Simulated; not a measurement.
# Te2Pt (P-3m1): coupling and resistivity by level of theory

Wanted: the spread of λ and resistivity of Te2Pt (P-3m1) over levels of theory. The first relaxation steps of the session are not shown, so no cell shown is the starting entry, unless a step says so.

Calculated with an electronic-structure code; DFT PBE, scalar-relativistic, plane waves, PAW, in the first sound run; inputs show where later runs differ.

## (1) The cell after earlier relaxation steps

The structure is trigonal, space group P-3m1 (No. 164). The conventional cell has a = 4.091 Å, b = 4.091 Å, c = 5.354 Å, α = 90.00°, β = 90.00°, γ = 120.00°. Te has 3 Pt at 2.73 Å nearest. Nearest to Pt lie 6 Te at 2.73 Å. Farther neighbours and most contacts between anions are not listed.

## (2) Tight relaxation

Residual forces and stress shift phonon frequencies, so the cell is relaxed again, with tight thresholds and the mesh and smearing of this input. Earlier relaxation steps are not shown.

input.yaml reads:

```yaml
crystal:
  lattice:
    - [4.0913762462, 0.0, 0.0]
    - [-2.0456881231, 3.5432357657, 0.0]
    - [0.0, 0.0, 5.3535157369]
  atoms:
    - { symbol: Te, position: [0.3333333333, 0.6666666667, 0.2543355576] }
    - { symbol: Te, position: [0.6666666667, 0.3333333333, 0.7456644424] }
    - { symbol: Pt, position: [0.0, 0.0, 0.0] }
kpoints:
  mp_grid: { grid: [9, 9, 6] }
hamiltonian:
  xc: pbe
scf:
  occupations: { method: methfessel_paxton, width: 0.2 }
output:
  forces: true
  stress: true
  eigenvalues: true
relax:
  adjacent_minimum: "off"
  f_tol: 0.001
  max_steps: 60
  cell: { stress_tol: 0.01 }
```

Command:

```bash
$ dft run input.yaml --threads 8 --pin off --max-ram 16384MiB --backend cpu --events-out ev --progress --plain --runs-dir out
```

Numbers of over 12 decimals in the logs are rounded to 6 here.

What it wrote:

```text
[the first part of the log is left out]
  E_vxc        = -511.641933  (∫ρ·V_xc dr)
  E_paw        = -18779.098701  (= ΣΔE_a)
  E_vpaw       = -1049.261858  (= ΣTr[D̂ρ^β])
  E_aug_tail   = -0.000119  (compensation charges beyond the density's cutoff)
  E_ewald      = -5539.589824
  E_smearing   = -0.000944  (= −TS)
  E_closure    = -0.000000  (closes the sum)
  Σ components = -26484.100535   (vs F -26484.100535, Δ=0.00e0)
--- Forces (eV/Å), atoms counted from 1 ---
  atom   1  Te    -0.00000000     0.00000000     0.00008617
  atom   2  Te     0.00000000    -0.00000000    -0.00008617
  atom   3  Pt     0.00000000    -0.00000000     0.00000000
  max |Σ_I F_I| component: 4.34e-19 eV/Å
--- Stress (GPa, compression-positive) ---
        0.001676      -0.000000      -0.000000
       -0.000000       0.001676       0.000000
       -0.000000       0.000000      -0.001803
  P = ⅓ Tr σ = 0.0005 GPa (0.005 kbar)
--- Band table (eV; the first three rows and the last of 62) ---
  k-point 0: bands = ["-86.2865", "-40.5411", "-40.5411", "-40.4491", "-24.7618", "-24.7618", "-24.7523", "-24.7507", "-24.7507", "-24.7500", "-24.7500", "-24.7498", "-24.7431", "-24.7431", "-0.9203", "2.1082", "6.3482", "7.2603", "7.2603", "9.1416", "9.1416", "10.1662", "12.2274", "12.2274", "13.7692", "13.7692", "14.0259", "15.6051", "16.6585", "18.6638"]
  k-point 1: bands = ["-86.2865", "-40.5411", "-40.5411", "-40.4491", "-24.7610", "-24.7610", "-24.7522", "-24.7517", "-24.7517", "-24.7499", "-24.7495", "-24.7495", "-24.7434", "-24.7434", "-0.8058", "1.7640", "6.8062", "7.2787", "7.2787", "9.1343", "9.1343", "10.1943", "12.0485", "12.0485", "13.3177", "14.0341", "14.0341", "15.8200", "17.1722", "18.4872"]
  k-point 2: bands = ["-86.2865", "-40.5411", "-40.5411", "-40.4491", "-24.7591", "-24.7591", "-24.7533", "-24.7533", "-24.7519", "-24.7502", "-24.7493", "-24.7493", "-24.7438", "-24.7438", "-0.4888", "1.0788", "7.3163", "7.3163", "7.7512", "9.1209", "9.1209", "10.3037", "11.7692", "11.7692", "12.0580", "14.5300", "14.5300", "16.4012", "17.9086", "18.0869"]
  k-point 61: bands = ["-86.2864", "-40.5429", "-40.5429", "-40.4489", "-24.7572", "-24.7572", "-24.7551", "-24.7528", "-24.7494", "-24.7493", "-24.7493", "-24.7464", "-24.7445", "-24.7445", "1.1950", "1.1950", "6.9920", "7.0183", "7.0183", "8.8283", "8.8283", "8.9306", "9.3908", "10.1794", "10.1794", "14.9401", "14.9401", "18.2309", "19.2525", "19.2525"]
--- Relaxed structure (3 steps of the walk, 2 accepted, 1 SCFs on fresh bases) ---
  F+E_penalty+E_count = -26484.10053505 eV   max|allowed force component| = 8.617e-5 eV/Å   (the final SCF, on the basis selected at the relaxed cell)
  cell:  # Å, volume = 77.6200 Å³
    - [4.091717, 0, 0]
    - [-2.045859, 3.543531, 0]
    - [0, 0, 5.353422]
  atoms:
    - { symbol: Te, position: [0.333333, 0.666667, 0.254241] }
    - { symbol: Te, position: [0.666667, 0.333333, 0.745759] }
    - { symbol: Pt, position: [0, 0, 0] }
```

Wall time 4.5 s (8 threads of Arm Neoverse V1, shared host); peak memory 0.54 GiB.

Little changed from the start: no atom moved by 0.005 Å and no cell edge by 0.1 %.

Numbers from this step:

```yaml
pressure: 5.16e-4 GPa
volume_per_atom: 25.87 Å³
metallic_on_mesh: yes
gap_on_the_k_mesh: 0 eV
```

The largest force is now 8.6e-5 eV/Å and the largest stress component 0.0018 GPa.

## (3) Relaxing tightly for phonons (LDA, PAW)

The cell is relaxed at this level, with tight thresholds.

This step: DFT LDA, scalar-relativistic, plane waves, PAW.

Changes to input.yaml since step 2:

```diff
@@ -12,3 +12,3 @@
 hamiltonian:
-  xc: pbe
+  xc: lda
 scf:
```

Total energies of two functionals don't compare.

What it wrote:

```text
[the first part of the log is left out]
  E_paw        = -18198.557638  (= ΣΔE_a)
  E_vpaw       = -1061.458271  (= ΣTr[D̂ρ^β])
  E_aug_tail   = -0.000185  (compensation charges beyond the density's cutoff)
  E_ewald      = -5758.140760
  E_core_change = 1.821192  (= ΣΔE_core)
  E_smearing   = 0.000318  (= −TS)
  E_closure    = -0.000000  (closes the sum)
  Σ components = -25900.641152   (vs F -25900.641152, Δ=0.00e0)
--- Forces (eV/Å), atoms counted from 1 ---
  atom   1  Te    -0.00000000    -0.00000000     0.00009073
  atom   2  Te     0.00000000     0.00000000    -0.00009073
  atom   3  Pt     0.00000000     0.00000000     0.00000000
  max |Σ_I F_I| component: 0.00e0 eV/Å
--- Stress (GPa, compression-positive) ---
        0.001532      -0.000000      -0.000000
       -0.000000       0.001532      -0.000000
       -0.000000      -0.000000      -0.009156
  P = ⅓ Tr σ = -0.0020 GPa (-0.020 kbar)
--- Band table (eV; the first three rows and the last of 62) ---
[...]
--- Relaxed structure (7 steps of the walk, 6 accepted, 1 SCFs on fresh bases) ---
[...]
cell:  # Å, volume = 71.2949 Å³
    - [4.020925, 0, -2.0015533837154252e-17]
    - [-2.010462, 3.482223, 1.000776691857713e-17]
    - [-2.619008102186083e-17, 0, 5.091852]
  atoms:
    - { symbol: Te, position: [0.333333, 0.666667, 0.262723] }
    - { symbol: Te, position: [0.666667, 0.333333, 0.737277] }
    - { symbol: Pt, position: [0, 0, 0] }
```

Wall time 8.9 s (8 threads); peak memory 0.54 GiB; 62 s of CPU time.

Step by step:

```csv
step,energy less that of the first step (eV),largest force component (eV/Å),pressure (GPa),volume (Å³)
1,0.0000,0.3587,-5.94,77.61
2,0.0153,0.8384,8.88,67.56
3,-0.0957,0.0444,-1.79,73.43
4,-0.1077,0.1114,0.34,70.80
5,-0.1095,0.0826,0.29,71.31
6,-0.1101,0.0019,-0.04,71.33
7,-0.1101,0.0000,0.00,71.29
8,-0.1083,0.0001,0.00,71.29
```

The log counts 1 steps on a newly chosen plane-wave basis, not all of them marked here; energy and pressure can jump at such steps. Relaxation step 2 was tried and not accepted.

```csv
"conventional cell, symmetrised",before,after,change
a (Å),4.091,4.021,-1.7 %
b (Å),4.091,4.021,-1.7 %
c (Å),5.354,5.092,-4.9 %
volume (Å³/atom),25.87,23.76,-8.1 %
```

The atoms that moved most (Å, as changes of fractional coordinates times the final cell):

```csv
atom,dx,dy,dz,length
Te2,0.000,0.000,-0.043,0.043
Te1,0.000,0.000,0.043,0.043
```

Final coordinates:

```cif
data_structure
_symmetry_space_group_name_H-M 'P 1'
_symmetry_Int_Tables_number 1
_cell_length_a 4.0209
_cell_length_b 4.0209
_cell_length_c 5.0919
_cell_angle_alpha 90.000
_cell_angle_beta 90.000
_cell_angle_gamma 120.000
_cell_volume 71.29
loop_
_atom_site_label
_atom_site_type_symbol
_atom_site_fract_x
_atom_site_fract_y
_atom_site_fract_z
_atom_site_occupancy
Te1 Te 0.33333 0.66667 0.26272 1
Te2 Te 0.66667 0.33333 0.73728 1
Pt3 Pt 0.00000 0.00000 0.00000 1
```

Numbers from this step:

| Property | Result |
| --- | --- |
| pressure | -0.002031 GPa |
| volume per atom | 23.76 Å³ |

The largest force is now 9.1e-5 eV/Å and the largest stress component 0.0092 GPa, small enough for phonons.

[end of part 1 of 5]

[Logs are printed without paths, hosts, clocks, repeated set-up lines and the standing remarks that a program may print on its own settings, such as how far it seeks lower states.]

[Hosts, paths, dates, database ids (printed as entryN), source tags and the programs' standing remarks are cut or masked in the printed files.]
